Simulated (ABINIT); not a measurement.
# A GW chain in ABINIT: SnS2 (Berndtite-2T), part 2 of 3

How does a plane-wave GW calculation on SnS2 (Berndtite-2T) run from the first input to the gap?

ABINIT 10.8.3; PBE and many-body steps on it, plane waves. Known limits of the many-body steps: not at the basis limit; no spin-orbit coupling; coarse k mesh.

So far. Step 2 (Ground state): The gap is indirect, with the least direct gap 0.49 eV higher.

The database entry behind the starting cell differs from later determinations by our own check (c about 0.5 % short), so it need not match the best structure at ambient conditions.

### 3. Bands along the symmetry lines

Level of this step: DFT, PBE, plane waves, norm-conserving pseudopotentials (ABINIT).

The cheap functional maps the bands first; the places of the edges decide which points the dearer methods must see.

The input, run.abi:

```
acell 3*1.0 Angstrom
rprim 
  3.639000000016 -0.000000000004 0.000000000000
  -1.819500000005 3.151466444388 0.000000000000
  0.000000000000 0.000000000000 5.868000000000
ntypat 2
znucl 50 16
natom 3
typat 1 2 2
xred 
  0.000000000000 0.000000000000 0.000000000000
  0.333333333333 0.666666666667 0.250000000000
  0.666666666667 0.333333333333 0.750000000000
pp_dirpath "pseudos"
pseudos "Sn.upf, S.upf"
ecut 38
iscf -2
irdden 1
kptopt 0
nkpt 75
kpt 
  0.00000000 0.00000000 0.00000000
  0.06250000 0.00000000 0.00000000
  0.12500000 0.00000000 0.00000000
  0.18750000 0.00000000 0.00000000
  0.25000000 0.00000000 0.00000000
  0.31250000 0.00000000 0.00000000
  0.37500000 0.00000000 0.00000000
  0.43750000 0.00000000 0.00000000
  0.50000000 0.00000000 0.00000000
  0.47916667 0.04166667 0.00000000
  0.45833333 0.08333333 0.00000000
  0.43750000 0.12500000 0.00000000
  0.41666666 0.16666666 0.00000000
  0.39583333 0.20833333 0.00000000
  0.37500000 0.25000000 0.00000000
  0.35416666 0.29166666 0.00000000
  0.33333333 0.33333333 0.00000000
  0.29166666 0.29166666 0.00000000
  0.25000000 0.25000000 0.00000000
  0.20833333 0.20833333 0.00000000
  0.16666666 0.16666666 0.00000000
  0.12500000 0.12500000 0.00000000
  0.08333333 0.08333333 0.00000000
  0.04166667 0.04166667 0.00000000
  0.00000000 0.00000000 0.00000000
  0.00000000 0.00000000 0.06250000
  0.00000000 0.00000000 0.12500000
  0.00000000 0.00000000 0.18750000
  0.00000000 0.00000000 0.25000000
  0.00000000 0.00000000 0.31250000
  0.00000000 0.00000000 0.37500000
  0.00000000 0.00000000 0.43750000
  0.00000000 0.00000000 0.50000000
  0.06250000 0.00000000 0.50000000
  0.12500000 0.00000000 0.50000000
  0.18750000 0.00000000 0.50000000
  0.25000000 0.00000000 0.50000000
  0.31250000 0.00000000 0.50000000
  0.37500000 0.00000000 0.50000000
  0.43750000 0.00000000 0.50000000
  0.50000000 0.00000000 0.50000000
  0.47916667 0.04166667 0.50000000
  0.45833333 0.08333333 0.50000000
  0.43750000 0.12500000 0.50000000
  0.41666666 0.16666666 0.50000000
  0.39583333 0.20833333 0.50000000
  0.37500000 0.25000000 0.50000000
  0.35416666 0.29166666 0.50000000
  0.33333333 0.33333333 0.50000000
  0.29166666 0.29166666 0.50000000
  0.25000000 0.25000000 0.50000000
  0.20833333 0.20833333 0.50000000
  0.16666666 0.16666666 0.50000000
  0.12500000 0.12500000 0.50000000
  0.08333333 0.08333333 0.50000000
  0.04166667 0.04166667 0.50000000
  0.00000000 0.00000000 0.50000000
  0.50000000 0.00000000 0.50000000
  0.50000000 0.00000000 0.43750000
  0.50000000 0.00000000 0.37500000
  0.50000000 0.00000000 0.31250000
  0.50000000 0.00000000 0.25000000
  0.50000000 0.00000000 0.18750000
  0.50000000 0.00000000 0.12500000
  0.50000000 0.00000000 0.06250000
  0.50000000 0.00000000 0.00000000
  0.33333333 0.33333333 0.50000000
  0.33333333 0.33333333 0.43750000
  0.33333333 0.33333333 0.37500000
  0.33333333 0.33333333 0.31250000
  0.33333333 0.33333333 0.25000000
  0.33333333 0.33333333 0.18750000
  0.33333333 0.33333333 0.12500000
  0.33333333 0.33333333 0.06250000
  0.33333333 0.33333333 0.00000000
istwfk *1
nband 24
nbdbuf 2
tolwfr 1e-08
nstep 40
prtwf 0
prtvol 0
indata_prefix "in"
outdata_prefix "out"
tmpdata_prefix "tmp"
```

Run with:

```sh
$ OMP_NUM_THREADS=1 mpirun -n 4 abinit run.abi > log
```

Numbers of over 12 decimals in the logs are rounded to 6 here.

The log of the run:

```text
.Version 10.8.3 of ABINIT. v10.8.2 released Aug 2026.

 Symmetries : space group P-3 m 1 (#164); Bravais hP (primitive hexag.)
[... echo of the input left out ...]
== DATASET  1 ==================================================================
-   mpi_nproc: 4, omp_nthreads: 1 (-1 if OMP is not activated)

--- !DatasetInfo
iteration_state: {dtset: 1, }
dimensions: {natom: 3, nkpt: 75, mband: 24, nsppol: 1, nspinor: 1, nspden: 1, mpw: 5155, }
cutoff_energies: {ecut:  38.0, pawecutdg:  -1.0, }
electrons: {nelect:   3.40000000E+01, charge:   0.00000000E+00, occopt:   1.00000000E+00, tsmear:   1.00000000E-02, }

 Real(R)+Recip(G) space primitive vectors, cartesian coordinates (Bohr,Bohr^-1):
 R(1)=  6.8767134  0.0000000  0.0000000  G(1)=  0.1454183  0.0839573  0.0000000
 R(2)= -3.4383567  5.9554085  0.0000000  G(2)=  0.0000000  0.1679146  0.0000000
 R(3)=  0.0000000  0.0000000 11.0889129  G(3)=  0.0000000  0.0000000  0.0901802
 Unit cell volume ucvol=  4.5413131E+02 bohr^3
 Angles (23,13,12)=  9.00000000E+01  9.00000000E+01  1.20000000E+02 degrees

 getcut: wavevector=  0.0000  0.0000  0.0000  ngfft=  40  40  64
         ecut(hartree)=     38.000   => boxcut(ratio)=   2.07986

--- Pseudopotential description ------------------------------------------------
- Sn Generated using ONCVPSP code by D. R. Hamann
- 50.00000  22.00000  171031                  znucl, zion, pspdat
12 -101130 2 -1 1628                          pspcod,pspxc,lmax,lloc,mmax
     nproj     2     2     2
  pspatm : epsatm=   27.31087254
         --- l  ekb(1:nproj) -->
             0    9.701792   -0.671203
             1    4.046855   -0.266328
             2   -2.346641   -0.600143
 pspatm: atomic psp has been read  and splines computed

- S Generated using ONCVPSP code by D. R. Hamann
- 16.00000   6.00000  220131                  znucl, zion, pspdat
12 -101130 2 -1 1148                          pspcod,pspxc,lmax,lloc,mmax
     nproj     2     2     2
  pspatm : epsatm=    9.04179067
         --- l  ekb(1:nproj) -->
[...]
pspatm: atomic psp has been read  and splines computed

--------------------------------------------------------------------------------

================================================================================
 prteigrs : about to open file out_EIG
 Non-SCF case, kpt    1 (  0.00000  0.00000  0.00000), residuals and eigenvalues=
  6.69E-09  4.34E-09  8.19E-09  3.37E-09  2.78E-09  8.94E-09  5.47E-09  2.42E-09
  4.99E-09  5.17E-09  3.42E-09  2.27E-09  3.75E-09  6.78E-09  6.24E-09  9.98E-09
  5.60E-09  6.39E-09  3.65E-09  4.43E-09  8.54E-09  8.94E-09  4.13E-08  1.04E-06
 -4.5623E+00 -2.9370E+00 -2.9370E+00 -2.9367E+00 -5.9303E-01 -5.9303E-01
 -5.9136E-01 -5.9033E-01 -5.9033E-01 -3.3160E-01 -2.5474E-01 -2.9832E-02
  1.5448E-01  1.5448E-01  1.6447E-01  1.6447E-01  1.7866E-01  2.5094E-01
[...]
Non-SCF case, kpt    2 (  0.06250  0.00000  0.00000), residuals and eigenvalues=
[...]
Non-SCF case, kpt    3 (  0.12500  0.00000  0.00000), residuals and eigenvalues=
[...]
Non-SCF case, kpt   74 (  0.33333  0.33333  0.06250), residuals and eigenvalues=
[...]
Non-SCF case, kpt   75 (  0.33333  0.33333  0.00000), residuals and eigenvalues=
[...]
4.6459E-02  4.6459E-02  5.9217E-02  1.2602E-01  1.2602E-01  2.5344E-01
  4.3554E-01  4.3554E-01  4.6356E-01  4.6775E-01  5.0692E-01  5.0692E-01

--- !ResultsGS
iteration_state: {dtset: 1, }
comment   : Summary of ground state results
lattice_vectors:
- [  6.8767134,  -0.0000000,   0.0000000, ]
- [ -3.4383567,   5.9554085,   0.0000000, ]
- [  0.0000000,   0.0000000,  11.0889129, ]
lattice_lengths: [   6.87671,    6.87671,   11.08891, ]
lattice_angles: [ 90.000,  90.000, 120.000, ] # degrees, (23, 13, 12)
lattice_volume:   4.5413131E+02
convergence: {deltae:  0.000E+00, res2:  0.000E+00, residm:  9.980E-09, diffor:  0.000E+00, }
etotal    :  -2.43608558E+02
entropy   :   0.00000000E+00
fermie    :   1.78658555E-01
cartesian_stress_tensor: null
pressure_GPa: null
xred      :
- [  0.0000E+00,   0.0000E+00,   0.0000E+00, Sn]
- [  3.3333E-01,   6.6667E-01,   2.5000E-01,  S]
- [  6.6667E-01,   3.3333E-01,   7.5000E-01,  S]
cartesian_forces: null
force_length_stats: {min: null, max: null, mean: null, }

 Integrated electronic density in atomic spheres:
 ------------------------------------------------
 Atom  Sphere_radius  Integrated_density
[...]
================================================================================

 ----iterations are completed or convergence reached----

 Mean square residual over all n,k,spin=   51.351E-10; max=  99.800E-10
 reduced coordinates (array xred) for    3 atoms
[...]
0.333333333333      0.666666666667      0.250000000000
       0.666666666667      0.333333333333      0.750000000000

 cartesian coordinates (angstrom) at end:
    1      0.000000     0.000000     0.000000
    2      2e-12     2.100978     1.467000
    3      1.819500     1.050489     4.401000
 length scales=  1.889726125908  1.889726125908  1.889726125908 bohr
              =  1.000000000000  1.000000000000  1.000000000000 angstroms
 prteigrs : about to open file out_EIG
 Eigenvalues (hartree) for nkpt=  75  k points:
 kpt#   1, nband= 24, wtk=  1.00000, kpt=  0.0000  0.0000  0.0000 (reduced coord)
[...]
kpt#   2, nband= 24, wtk=  1.00000, kpt=  0.0625  0.0000  0.0000 (reduced coord)
[...]
kpt#   3, nband= 24, wtk=  1.00000, kpt=  0.1250  0.0000  0.0000 (reduced coord)
[...]
kpt#  74, nband= 24, wtk=  1.00000, kpt=  0.3333  0.3333  0.0625 (reduced coord)
[...]
kpt#  75, nband= 24, wtk=  1.00000, kpt=  0.3333  0.3333  0.0000 (reduced coord)
[...]
-0.58937   -0.23905   -0.23905   -0.08691    0.04646    0.04646    0.05922    0.12602
   0.12602    0.25344    0.43554    0.43554    0.46356    0.46775    0.50692    0.50692

== END DATASET(S) ==============================================================
================================================================================

 -outvars: echo values of variables after computation  --------
            nband          24
             nkpt          75
          spgroup         164
 [... the other variables as echoed above ...]

 Calculation completed.
```

It took 40 s on 4 MPI ranks of Arm Neoverse V1, shared host; peak memory 0.4 GiB; 2.7 min of CPU time.

This step gave:

* gap: 1.418 eV
* k of the valence top: 0.0417, 0.0417, 0
* k of the conduction bottom: 0.5, 0, 0.3125
* least direct gap: 1.946 eV

The gap is 1.418 eV, −0.043 eV from the run before at this level.

Electronic bands along the path, in eV, zero at the top of the highest filled band:

| point | band 14 | band 15 | band 16 | band 17 | band 18 | band 19 | band 20 | band 21 |
| --- | --- | --- | --- | --- | --- | --- | --- | --- |
| Γ | -0.67 | -0.39 | -0.39 | -0.01 | 1.96 | 3.65 | 5.43 | 5.43 |
| halfway | -2.21 | -1.90 | -0.20 | -0.17 | 2.61 | 4.70 | 6.16 | 6.31 |
| M | -2.78 | -2.59 | -1.06 | -0.32 | 1.71 | 4.47 | 5.91 | 6.11 |
| halfway | -3.22 | -2.74 | -1.21 | -1.11 | 2.10 | 5.81 | 6.07 | 6.77 |
| K | -3.61 | -3.26 | -1.44 | -1.44 | 2.03 | 6.98 | 6.98 | 7.74 |
| halfway | -3.33 | -1.31 | -1.19 | -0.17 | 2.78 | 5.72 | 5.78 | 6.45 |
| Γ | -0.67 | -0.39 | -0.39 | -0.01 | 1.96 | 3.65 | 5.43 | 5.43 |
| halfway | -0.72 | -0.72 | -0.32 | -0.32 | 2.65 | 3.69 | 5.29 | 5.29 |
| A | -0.75 | -0.75 | -0.25 | -0.25 | 3.12 | 3.73 | 5.16 | 5.16 |
| halfway | -1.75 | -1.64 | -1.34 | -0.42 | 2.35 | 5.14 | 6.28 | 6.41 |
| L | -2.43 | -1.84 | -0.76 | -0.67 | 1.49 | 4.69 | 5.53 | 6.35 |
| halfway | -3.48 | -2.62 | -0.59 | -0.41 | 2.37 | 5.20 | 5.92 | 6.28 |
| H | -4.13 | -3.64 | -0.37 | -0.37 | 3.07 | 5.36 | 5.36 | 7.09 |
| halfway | -2.65 | -1.77 | -0.88 | -0.78 | 2.77 | 5.35 | 6.35 | 6.43 |
| A | -0.75 | -0.75 | -0.25 | -0.25 | 3.12 | 3.73 | 5.16 | 5.16 |
| jump to L | -2.43 | -1.84 | -0.76 | -0.67 | 1.49 | 4.69 | 5.53 | 6.35 |
| halfway | -2.52 | -2.39 | -0.74 | -0.49 | 1.45 | 4.56 | 6.23 | 6.50 |
| M | -2.78 | -2.59 | -1.06 | -0.32 | 1.71 | 4.47 | 5.91 | 6.11 |
| jump to H | -4.13 | -3.64 | -0.37 | -0.37 | 3.07 | 5.36 | 5.36 | 7.09 |
| halfway | -3.90 | -3.45 | -0.89 | -0.89 | 2.52 | 6.10 | 6.10 | 7.43 |
| K | -3.61 | -3.26 | -1.44 | -1.44 | 2.03 | 6.98 | 6.98 | 7.74 |

### 4. Empty states on the mesh, 3×3×2 mesh, 138 bands

The sums over transitions need many empty states on a uniform mesh; this step solves for them.

The input, run.abi:

```
acell 3*1.0 Angstrom
rprim 
  3.639000000016 -0.000000000004 0.000000000000
  -1.819500000005 3.151466444388 0.000000000000
  0.000000000000 0.000000000000 5.868000000000
ntypat 2
znucl 50 16
natom 3
typat 1 2 2
xred 
  0.000000000000 0.000000000000 0.000000000000
  0.333333333333 0.666666666667 0.250000000000
  0.666666666667 0.333333333333 0.750000000000
pp_dirpath "pseudos"
pseudos "Sn.upf, S.upf"
ecut 38
ngkpt 3 3 2
nshiftk 1
shiftk 0 0 0
kptopt 1
chksymbreak 0
iscf -2
irdden 1
istwfk *1
nband 138
nbdbuf 12
tolwfr 1e-09
nstep 60
prtvol 0
indata_prefix "in"
outdata_prefix "out"
tmpdata_prefix "tmp"
```

The log of the run:

```text
.Version 10.8.3 of ABINIT. v10.8.2 released Aug 2026.

 Symmetries : space group P-3 m 1 (#164); Bravais hP (primitive hexag.)
[... echo of the input left out ...]
== DATASET  1 ==================================================================
-   mpi_nproc: 4, omp_nthreads: 1 (-1 if OMP is not activated)

--- !DatasetInfo
iteration_state: {dtset: 1, }
dimensions: {natom: 3, nkpt: 6, mband: 138, nsppol: 1, nspinor: 1, nspden: 1, mpw: 5155, }
cutoff_energies: {ecut:  38.0, pawecutdg:  -1.0, }
electrons: {nelect:   3.40000000E+01, charge:   0.00000000E+00, occopt:   1.00000000E+00, tsmear:   1.00000000E-02, }

 Real(R)+Recip(G) space primitive vectors, cartesian coordinates (Bohr,Bohr^-1):
 R(1)=  6.8767134  0.0000000  0.0000000  G(1)=  0.1454183  0.0839573  0.0000000
 R(2)= -3.4383567  5.9554085  0.0000000  G(2)=  0.0000000  0.1679146  0.0000000
 R(3)=  0.0000000  0.0000000 11.0889129  G(3)=  0.0000000  0.0000000  0.0901802
 Unit cell volume ucvol=  4.5413131E+02 bohr^3
 Angles (23,13,12)=  9.00000000E+01  9.00000000E+01  1.20000000E+02 degrees

 getcut: wavevector=  0.0000  0.0000  0.0000  ngfft=  40  40  64
         ecut(hartree)=     38.000   => boxcut(ratio)=   2.07986

--- Pseudopotential description ------------------------------------------------
- Sn Generated using ONCVPSP code by D. R. Hamann
- 50.00000  22.00000  171031                  znucl, zion, pspdat
12 -101130 2 -1 1628                          pspcod,pspxc,lmax,lloc,mmax
     nproj     2     2     2
  pspatm : epsatm=   27.31087254
         --- l  ekb(1:nproj) -->
             0    9.701792   -0.671203
             1    4.046855   -0.266328
             2   -2.346641   -0.600143
 pspatm: atomic psp has been read  and splines computed

- S Generated using ONCVPSP code by D. R. Hamann
- 16.00000   6.00000  220131                  znucl, zion, pspdat
12 -101130 2 -1 1148                          pspcod,pspxc,lmax,lloc,mmax
     nproj     2     2     2
  pspatm : epsatm=    9.04179067
         --- l  ekb(1:nproj) -->
[...]
pspatm: atomic psp has been read  and splines computed

--------------------------------------------------------------------------------

================================================================================
 prteigrs : about to open file out_EIG
 Non-SCF case, kpt    1 (  0.00000  0.00000  0.00000), residuals and eigenvalues=
  3.59E-10  2.40E-10  5.99E-10  1.59E-10  6.03E-11  1.09E-10  8.21E-11  9.27E-11
  7.24E-11  1.21E-10  6.57E-11  6.73E-11  5.19E-11  7.88E-11  5.05E-11  1.62E-10
  6.42E-11  2.21E-10  1.48E-10  4.10E-10  6.42E-10  9.22E-11  8.14E-11  6.27E-10
[...]
6.26E-05  2.90E-05
 -4.5623E+00 -2.9370E+00 -2.9370E+00 -2.9367E+00 -5.9303E-01 -5.9303E-01
 -5.9136E-01 -5.9033E-01 -5.9033E-01 -3.3160E-01 -2.5474E-01 -2.9832E-02
  1.5448E-01  1.5448E-01  1.6447E-01  1.6447E-01  1.7866E-01  2.5094E-01
[...]
2.7834E+00  2.8096E+00  2.8178E+00  2.8178E+00  2.8961E+00  2.8961E+00
  2.9133E+00  2.9135E+00  2.9476E+00  2.9650E+00  2.9768E+00  2.9849E+00
 prteigrs : prtvol=0 or 1, do not print more k-points.

--- !ResultsGS
iteration_state: {dtset: 1, }
comment   : Summary of ground state results
lattice_vectors:
- [  6.8767134,  -0.0000000,   0.0000000, ]
- [ -3.4383567,   5.9554085,   0.0000000, ]
- [  0.0000000,   0.0000000,  11.0889129, ]
lattice_lengths: [   6.87671,    6.87671,   11.08891, ]
lattice_angles: [ 90.000,  90.000, 120.000, ] # degrees, (23, 13, 12)
lattice_volume:   4.5413131E+02
convergence: {deltae:  0.000E+00, res2:  0.000E+00, residm:  9.905E-10, diffor:  0.000E+00, }
etotal    :  -2.43608558E+02
entropy   :   0.00000000E+00
fermie    :   1.78658555E-01
cartesian_stress_tensor: null
pressure_GPa: null
xred      :
- [  0.0000E+00,   0.0000E+00,   0.0000E+00, Sn]
- [  3.3333E-01,   6.6667E-01,   2.5000E-01,  S]
- [  6.6667E-01,   3.3333E-01,   7.5000E-01,  S]
cartesian_forces: null
force_length_stats: {min: null, max: null, mean: null, }

 Integrated electronic density in atomic spheres:
 ------------------------------------------------
 Atom  Sphere_radius  Integrated_density
[...]
================================================================================

 ----iterations are completed or convergence reached----

 Mean square residual over all n,k,spin=   31.719E-11; max=  99.047E-11
 reduced coordinates (array xred) for    3 atoms
[...]
0.333333333333      0.666666666667      0.250000000000
       0.666666666667      0.333333333333      0.750000000000

 cartesian coordinates (angstrom) at end:
    1      0.000000     0.000000     0.000000
    2      2e-12     2.100978     1.467000
    3      1.819500     1.050489     4.401000
 length scales=  1.889726125908  1.889726125908  1.889726125908 bohr
              =  1.000000000000  1.000000000000  1.000000000000 angstroms
 prteigrs : about to open file out_EIG
 Eigenvalues (hartree) for nkpt=   6  k points:
 kpt#   1, nband=138, wtk=  0.05556, kpt=  0.0000  0.0000  0.0000 (reduced coord)
[...]
2.66122    2.75553    2.76775    2.76775    2.77823    2.77823    2.78338    2.80956
   2.81784    2.81784    2.89613    2.89613    2.91326    2.91353    2.94759    2.96495
   2.97675    2.98492
 prteigrs : prtvol=0 or 1, do not print more k-points.

== END DATASET(S) ==============================================================
================================================================================

 -outvars: echo values of variables after computation  --------
            nband         138
             nkpt           6
          spgroup         164
 [... the other variables as echoed above ...]

 Calculation completed.
```

It took 41 s on 4 MPI ranks; peak memory 0.35 GiB.

This step gave:

| Property | Result |
| --- | --- |
| gap | 1.903 eV |
| k of the valence top | 0, 0, 0 |
| k of the conduction bottom | 0.3333, 0, 0.5 |
| least direct gap | 1.967 eV |
| k points computed | 6 |
| lowest point of the top converged band, above the valence top | 70.2979 eV |

On this mesh the gap is 1.903 eV. The earlier step found 1.461 eV, so this mesh misses an edge.

(Part 2 of 3 ends here.)

[Paths, hosts, dates, memory and timing lines, banners, echoed tables and standing remarks are left out of the program output.]

[Logs are printed without paths, hosts, clocks, repeated set-up lines and the standing remarks that a program may print on its own settings, such as how far it seeks lower states.]

[Runs of the session that timed out or met a known fault of the program may be left out.]

[Hosts, paths, dates, database ids (printed as entryN), source tags and the programs' standing remarks are cut or masked in the printed files.]

[G0W0 gaps are taken among the corrected bands and points alone; a level outside them can change the order at an edge.]

[Where the unnamed code stands beside ABINIT at settings called matched, ABINIT's density can come from a denser mesh and the files from another edition; pairs whose starting gaps differed by over 0.03 eV were left out, so agreement reads better than it is.]
